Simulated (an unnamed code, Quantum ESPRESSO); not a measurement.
# BN (F-43m): faulty phonon inputs

Aim: a sound run on BN (F-43m), then inputs with one fault each.

Method: DFT PBE, scalar-relativistic, plane waves, PseudoDojo norm-conserving pseudopotentials, in Quantum ESPRESSO 7.5.

## 1. The structure

Symmetry: F-43m, No. 216, cubic system. The conventional cell has a = 3.623 Å, b = 3.623 Å, c = 3.623 Å, α = 90.00°, β = 90.00°, γ = 90.00°. B has 4 N at 1.57 Å nearest. N has 4 B at 1.57 Å nearest. Farther neighbours and most contacts between anions are not listed.

## 2. Self-consistent run for the response

The response is built on this ground state, so it is converged far tighter than an energy would need. With a gap, occupations are fixed, which also allows the response to an electric field.

Contents of scf.in:

```
&CONTROL
  calculation = 'scf'
  prefix      = 'x'
  outdir      = './tmp'
  pseudo_dir  = './pseudo'
  tprnfor     = .true.
  tstress     = .true.
/
&SYSTEM
  ibrav       = 2
  celldm(1)   = 6.8470987
  nat         = 2
  ntyp        = 2
  ecutwfc     = 84.0
  occupations = 'fixed'
  nbnd        = 6
/
&ELECTRONS
  conv_thr         = 1.0d-12
  mixing_beta      = 0.7
  electron_maxstep = 100
/
ATOMIC_SPECIES
 B      10.8100  B.upf
 N      14.0070  N.upf
ATOMIC_POSITIONS crystal
 B      0.000000000   0.000000000   0.000000000
 N      0.750000000   0.750000000   0.750000000
K_POINTS automatic
 12 12 12 0 0 0
```

Launch:

```bash
OMP_NUM_THREADS=1 mpirun -n 2 pw.x -nk 2 -in scf.in > scf.out
```

Output:

```text
[banners, grids, parts of the stress and lines that vanish by symmetry left out]
Program PWSCF v.7.5
     bravais-lattice index     =            2
     lattice parameter (alat)  =       6.8471  a.u.
[...]
kinetic-energy cutoff     =      84.0000  Ry
     charge density cutoff     =     336.0000  Ry
     scf convergence threshold =      1.0E-12
[...]
Exchange-correlation= PBE
                           (   1   4   3   4   0   0   0)
[...]
24 Sym. Ops. (no inversion) found
[...]
number of k points=    72
[...]
c_bands:  1 eigenvalues not converged
     c_bands:  1 eigenvalues not converged
[...]
c_bands:  1 eigenvalues not converged
[...]
End of self-consistent calculation
[...]
highest occupied, lowest unoccupied level (ev):    11.0461   15.5714
!    total energy              =     -26.80561755 Ry
[...]
convergence has been achieved in  17 iterations
[...]
atom    1 type  1   force =     0.00000000    0.00000000    0.00000000
     atom    2 type  2   force =     0.00000000    0.00000000   -0.00000000
     Total force =     0.000000     Total SCF correction =     0.000000
[...]
total   stress  (Ry/bohr**3)                   (kbar)     P=        0.21
[...]
XML data file, charge density, pseudopotentials, collected wavefunctions

   JOB DONE.
```

It took 12 s on 2 MPI ranks of Intel Xeon Platinum 8375C at 2.90GHz (Ice Lake), shared host.

This step gave:

| Property | Result |
| --- | --- |
| volume per atom | 5.946 Å³ |
| pressure | 0.021 GPa |
| gap on the k-mesh | 4.525 eV |

The cell stands at 0.021 GPa, close enough for phonons.

## 3. Zone-centre response

At q = 0 one unit cell holds all displacements; symmetry groups them into irreducible representations that are solved one by one. The response to a field gives ε∞ and the Born charges, which polar modes need.

Contents of ph.in:

```
phonons
&INPUTPH
  prefix = 'x'
  outdir = './tmp'
  fildyn = 'g.dyn'
  tr2_ph = 1.0d-18
  epsil  = .true.
/
0.000000000000 0.000000000000 0.000000000000
```

Launch:

```bash
OMP_NUM_THREADS=1 mpirun -n 2 ph.x -nk 2 -in ph.in > ph.out
```

Output:

```text
[banners, grids, parts of the stress and lines that vanish by symmetry left out]
[banner, memory and clock lines left out]
Program PHONON v.7.5

     ./tmp/x.save/

     IMPORTANT: XC functional enforced from input :
     Exchange-correlation= PBE
                           (   1   4   3   4   0   0   0)
     Any further DFT definition will be discarded
     Please, verify this is what you really want

     G-vector sticks info

     Reading collected, re-writing distributed wavefunctions in ./tmp/

     Number and degeneracy of irreps per q-point
       N         xq(1)         xq(2)         xq(3)   N irreps
       1   0.000000000   0.000000000   0.000000000       2
        3   3

     Calculation of q =    0.0000000   0.0000000   0.0000000

     phonons

     bravais-lattice index     =            2
     lattice parameter (alat)  =       6.8471  a.u.
     unit-cell volume          =      80.2527 (a.u.)^3
     number of atoms/cell      =            2
     number of atomic types    =            2
     kinetic-energy cut-off    =      84.0000  Ry
     charge density cut-off    =     336.0000  Ry
     convergence threshold     =      1.0E-18
     beta                      =       0.7000
     number of iterations used =            4
     Exchange-correlation= PBE
                           (   1   4   3   4   0   0   0)

     celldm(1)=    6.84710  celldm(2)=    0.00000  celldm(3)=    0.00000
     celldm(4)=    0.00000  celldm(5)=    0.00000  celldm(6)=    0.00000

     crystal axes: (cart. coord. in units of alat)
               a(1) = ( -0.5000  0.0000  0.5000 )
               a(2) = (  0.0000  0.5000  0.5000 )
               a(3) = ( -0.5000  0.5000  0.0000 )

     reciprocal axes: (cart. coord. in units 2 pi/alat)
               b(1) = ( -1.0000 -1.0000  1.0000 )
               b(2) = (  1.0000  1.0000  1.0000 )
               b(3) = ( -1.0000  1.0000 -1.0000 )

     Atoms inside the unit cell:

     Cartesian axes

     site n.  atom      mass           positions (alat units)
        1  B      10.8100   tau(    1) = (    0.00000    0.00000    0.00000  )
        2  N      14.0070   tau(    2) = (   -0.75000    0.75000    0.75000  )

     Computing dynamical matrix for
                    q = (   0.0000000   0.0000000   0.0000000 )

     25 Sym.Ops. (with q -> -q+G )

     G cutoff =  399.0182  (   8363 G-vectors)     FFT grid: ( 30, 30, 30)
     number of k points=    72
                       cart. coord. in units 2pi/alat
        k(    1) = (   0.0000000   0.0000000   0.0000000), wk =   0.0011574
        k(    2) = (  -0.0833333   0.0833333  -0.0833333), wk =   0.0092593
        k(    3) = (  -0.1666667   0.1666667  -0.1666667), wk =   0.0092593
        [... further k-points left out ...]

     PseudoPot. # 1 for B  read from file:
     ./pseudo/B.upf
     Pseudo is Norm-conserving + core correction, Zval =  3.0
     Using radial grid of 1534 points,  4 beta functions with:
                l(1) =   0
                l(2) =   0
                l(3) =   1
                l(4) =   1

     PseudoPot. # 2 for N  read from file:
     ./pseudo/N.upf
     Pseudo is Norm-conserving + core correction, Zval =  5.0
     Using radial grid of 1058 points,  4 beta functions with:
                l(1) =   0
                l(2) =   0
                l(3) =   1
                l(4) =   1

     Mode symmetry, T_d (-43m)  point group:

     Electric field:
     Dielectric constant
     Born effective charges as d Force / d E

     Atomic displacements:
     There are    2 irreducible representations

     Representation     1      3 modes -  To be done

     Representation     2      3 modes -  To be done

     Alpha used in Ewald sum =   2.8000

     Electric Fields Calculation

      iter #   1   av.it.:   6.1
      thresh= 1.000E-02 alpha_mix =  0.700 |ddv_scf|^2 =  1.595E-08

      iter #   2   av.it.:  10.9
      thresh= 1.263E-05 alpha_mix =  0.700 |ddv_scf|^2 =  4.262E-10

      iter #   3   av.it.:  10.6
      thresh= 2.064E-06 alpha_mix =  0.700 |ddv_scf|^2 =  3.827E-11

      iter #   4   av.it.:  10.7
      thresh= 6.187E-07 alpha_mix =  0.700 |ddv_scf|^2 =  1.873E-13

      iter #   5   av.it.:  11.1
      thresh= 4.328E-08 alpha_mix =  0.700 |ddv_scf|^2 =  2.981E-16

      iter #   6   av.it.:  10.7
      thresh= 1.727E-09 alpha_mix =  0.700 |ddv_scf|^2 =  8.345E-18

      iter #   7   av.it.:  10.5
      thresh= 2.889E-10 alpha_mix =  0.700 |ddv_scf|^2 =  2.155E-19

     End of electric fields calculation

          Dielectric constant in cartesian axis

          (       4.550601712      -0.000000000       0.000000000 )
          (      -0.000000000       4.550601712      -0.000000000 )
          (       0.000000000      -0.000000000       4.550601712 )

          Effective charges (d Force / dE) in cartesian axis without acoustic sum rule applied (asr)

           atom    1  B     Mean Z*:        1.91006
      Ex  (        1.91006        0.00000        0.00000 )
      Ey  (        0.00000        1.91006        0.00000 )
      Ez  (        0.00000        0.00000        1.91006 )
           atom    2  N     Mean Z*:       -1.91008
      Ex  (       -1.91008        0.00000        0.00000 )
      Ey  (        0.00000       -1.91008       -0.00000 )
      Ez  (        0.00000       -0.00000       -1.91008 )

          Effective charges Sum: Mean:       -0.00002
             -0.00002        0.00000        0.00000
              0.00000       -0.00002       -0.00000
              0.00000       -0.00000       -0.00002

          Effective charges (d Force / dE) in cartesian axis with asr applied:
           atom    1  B     Mean Z*:        1.91007
      E*x (        1.91007       -0.00000        0.00000 )
      E*y (        0.00000        1.91007        0.00000 )
      E*z (        0.00000        0.00000        1.91007 )
           atom    2  N     Mean Z*:       -1.91007
      E*x (       -1.91007        0.00000        0.00000 )
      E*y (       -0.00000       -1.91007       -0.00000 )
      E*z (       -0.00000       -0.00000       -1.91007 )

     Representation #   1 modes #   1   2   3

     Self-consistent Calculation

      iter #   1   av.it.:   7.6
      thresh= 1.000E-02 alpha_mix =  0.700 |ddv_scf|^2 =  8.140E-07

      iter #   2   av.it.:  11.1
      thresh= 9.022E-05 alpha_mix =  0.700 |ddv_scf|^2 =  3.029E-09

      iter #   3   av.it.:  11.1
      thresh= 5.504E-06 alpha_mix =  0.700 |ddv_scf|^2 =  2.354E-10

      iter #   4   av.it.:  11.2
      thresh= 1.534E-06 alpha_mix =  0.700 |ddv_scf|^2 =  1.054E-12

      iter #   5   av.it.:  10.9
      thresh= 1.027E-07 alpha_mix =  0.700 |ddv_scf|^2 =  1.624E-14

      iter #   6   av.it.:  10.9
      thresh= 1.274E-08 alpha_mix =  0.700 |ddv_scf|^2 =  4.951E-17

      iter #   7   av.it.:  10.2
      thresh= 7.037E-10 alpha_mix =  0.700 |ddv_scf|^2 =  4.085E-18

      iter #   8   av.it.:  10.6
      thresh= 2.021E-10 alpha_mix =  0.700 |ddv_scf|^2 =  1.403E-20

     End of self-consistent calculation

     Convergence has been achieved

     Representation #   2 modes #   4   5   6

     Self-consistent Calculation

      iter #   1   av.it.:   6.3
      thresh= 1.000E-02 alpha_mix =  0.700 |ddv_scf|^2 =  2.255E-08

      iter #   2   av.it.:  11.0
      thresh= 1.502E-05 alpha_mix =  0.700 |ddv_scf|^2 =  6.912E-10

      iter #   3   av.it.:  10.9
      thresh= 2.629E-06 alpha_mix =  0.700 |ddv_scf|^2 =  1.710E-11

      iter #   4   av.it.:  10.8
      thresh= 4.135E-07 alpha_mix =  0.700 |ddv_scf|^2 =  2.800E-13

      iter #   5   av.it.:  10.9
      thresh= 5.292E-08 alpha_mix =  0.700 |ddv_scf|^2 =  1.677E-15

      iter #   6   av.it.:  11.2
      thresh= 4.095E-09 alpha_mix =  0.700 |ddv_scf|^2 =  4.792E-18

      iter #   7   av.it.:  10.6
      thresh= 2.189E-10 alpha_mix =  0.700 |ddv_scf|^2 =  3.831E-19

     End of self-consistent calculation

     Convergence has been achieved

     Number of q in the star =    1
     List of q in the star:
          1   0.000000000   0.000000000   0.000000000

          Dielectric constant in cartesian axis

          (       4.550601712      -0.000000000       0.000000000 )
          (      -0.000000000       4.550601712      -0.000000000 )
          (       0.000000000      -0.000000000       4.550601712 )

          Effective charges (d Force / dE) in cartesian axis without acoustic sum rule applied (asr)

           atom    1  B     Mean Z*:        1.91006
      Ex  (        1.91006        0.00000        0.00000 )
      Ey  (        0.00000        1.91006        0.00000 )
      Ez  (        0.00000        0.00000        1.91006 )
           atom    2  N     Mean Z*:       -1.91008
      Ex  (       -1.91008        0.00000        0.00000 )
      Ey  (        0.00000       -1.91008       -0.00000 )
      Ez  (        0.00000       -0.00000       -1.91008 )

          Effective charges Sum: Mean:       -0.00002
             -0.00002        0.00000        0.00000
              0.00000       -0.00002       -0.00000
              0.00000       -0.00000       -0.00002

          Effective charges (d Force / dE) in cartesian axis with asr applied:
           atom    1  B     Mean Z*:        1.91007
      E*x (        1.91007       -0.00000        0.00000 )
      E*y (        0.00000        1.91007        0.00000 )
      E*z (        0.00000        0.00000        1.91007 )
           atom    2  N     Mean Z*:       -1.91007
      E*x (       -1.91007        0.00000        0.00000 )
      E*y (       -0.00000       -1.91007       -0.00000 )
      E*z (       -0.00000       -0.00000       -1.91007 )

     Diagonalizing the dynamical matrix

     q = (    0.000000000   0.000000000   0.000000000 )

 **************************************************************************
     freq (    1) =       0.042293 [THz] =       1.410742 [cm-1]
     freq (    2) =       0.042293 [THz] =       1.410742 [cm-1]
     freq (    3) =       0.042293 [THz] =       1.410742 [cm-1]
     freq (    4) =      30.857528 [THz] =    1029.296347 [cm-1]
     freq (    5) =      30.857528 [THz] =    1029.296347 [cm-1]
     freq (    6) =      30.857528 [THz] =    1029.296347 [cm-1]
 **************************************************************************

     Mode symmetry, T_d (-43m)  point group:

     freq (   1-   3) =          1.4  [cm-1]   --> T_2  G_15 P_4   I+R
     freq (   4-   6) =       1029.3  [cm-1]   --> T_2  G_15 P_4   I+R
```

Run time: 85 s. Hardware: 2 MPI ranks.

Read from the output:

```yaml
miss_of_the_charge_sum_rule: 2.00e-5 e
largest_acoustic_frequency_at_the_zone_centre_before_the_sum_rule: 1.41 cm⁻¹
highest_optical_zone_centre_mode_no_lo_to_term: 1029 cm⁻¹
lowest_optical_zone_centre_mode: 1029 cm⁻¹
mean_high_frequency_dielectric_constant: 4.551
largest_born_charge_in_size_third_of_the_trace: 1.910 e
```

Born charge (rows field, columns displacement), before the sum rule (e), principal values of the symmetric part by kind of site:

```
atom  atoms with these values    low  middle   high   mean
  B1                        1   1.91    1.91   1.91   1.91
  N2                        1  -1.91   -1.91  -1.91  -1.91
```

In full for N2:

```
-1.91  0.00  0.00
 0.00 -1.91  0.00
 0.00  0.00 -1.91
```

High-frequency dielectric tensor:

```
4.55 0.00 0.00
0.00 4.55 0.00
0.00 0.00 4.55
```

The acoustic modes at Γ come out as far as 1.4 cm⁻¹ from zero, where they should vanish, a small numerical error; the Born charges miss their sum rule by 2.0e-5 e, which is good.

## 4. Linear response at Γ: too few response iterations

A fault is put into the input on purpose.

It starts from a fresh copy of the ground state of step 2.

Contents of ph.in:

```
phonons
&INPUTPH
  prefix   = 'x'
  outdir   = './tmp'
  fildyn   = 'b.dyn'
  tr2_ph   = 1.0d-18
  epsil    = .true.
  niter_ph = 3
/
0.000000000000 0.000000000000 0.000000000000
```

Output:

```text
[banners, grids, parts of the stress and lines that vanish by symmetry left out]
[banner, memory and clock lines left out]
Program PHONON v.7.5

[...]
Exchange-correlation= PBE
                           (   1   4   3   4   0   0   0)
[...]
kinetic-energy cut-off    =      84.0000  Ry
     charge density cut-off    =     336.0000  Ry
     convergence threshold     =      1.0E-18
[...]
Exchange-correlation= PBE
                           (   1   4   3   4   0   0   0)
[...]
q = (   0.0000000   0.0000000   0.0000000 )
     25 Sym.Ops. (with q -> -q+G )
     G cutoff =  399.0182  (   8363 G-vectors)     FFT grid: ( 30, 30, 30)
     number of k points=    72
[...]
Mode symmetry, T_d (-43m)  point group:
[...]
Dielectric constant
[...]
End of electric fields calculation
```

Run time: 9.6 s. Hardware: 2 MPI ranks.

The run ended with an error.

The fault: too few response iterations.

The loop was cut before tr2_ph was met; niter_ph has to be raised, or the run recovered.

## 5. Zone-centre response: no wavevector line

A fault is put into the input on purpose.

It starts from a fresh copy of the ground state of step 2.

Contents of ph.in:

```
phonons
&INPUTPH
  prefix = 'x'
  outdir = './tmp'
  fildyn = 'b.dyn'
  tr2_ph = 1.0d-18
  epsil  = .true.
/
```

Output:

```text
[banner, memory and clock lines left out]
Program PHONON v.7.5

 %%%%%%%%%%%%%%%%%%%%%%%%%%%%%%%%%%%%%%%%%%%%%%%%%%%%%%%%%%%%%%%%%%%%%%%%%%%%%%
     Error in routine phq_readin (1):
     reading xq
 %%%%%%%%%%%%%%%%%%%%%%%%%%%%%%%%%%%%%%%%%%%%%%%%%%%%%%%%%%%%%%%%%%%%%%%%%%%%%%

     stopping ...
```

It took 0.93 s on 2 MPI ranks.

The program refused the input: “Error in routine phq_readin (1): reading xq”.

The fault: no wavevector line.

Without ldisp the wavevector has to follow the namelist.

## 6. Outcome

* Too few response iterations (ph.x): stopped with an error
* No wavevector line (ph.x): refused: Error in routine phq_readin (1): reading xq

An error message ends the chain for no wavevector line. With too few response iterations the run ends without a converged result.

[Host names and launcher messages were left out of these logs when they were recorded.]

[Logs are printed without paths, hosts, clocks, repeated set-up lines and the standing remarks that a program may print on its own settings, such as how far it seeks lower states.]

[Hosts, paths, dates, database ids (printed as entryN), source tags and the programs' standing remarks are cut or masked in the printed files.]
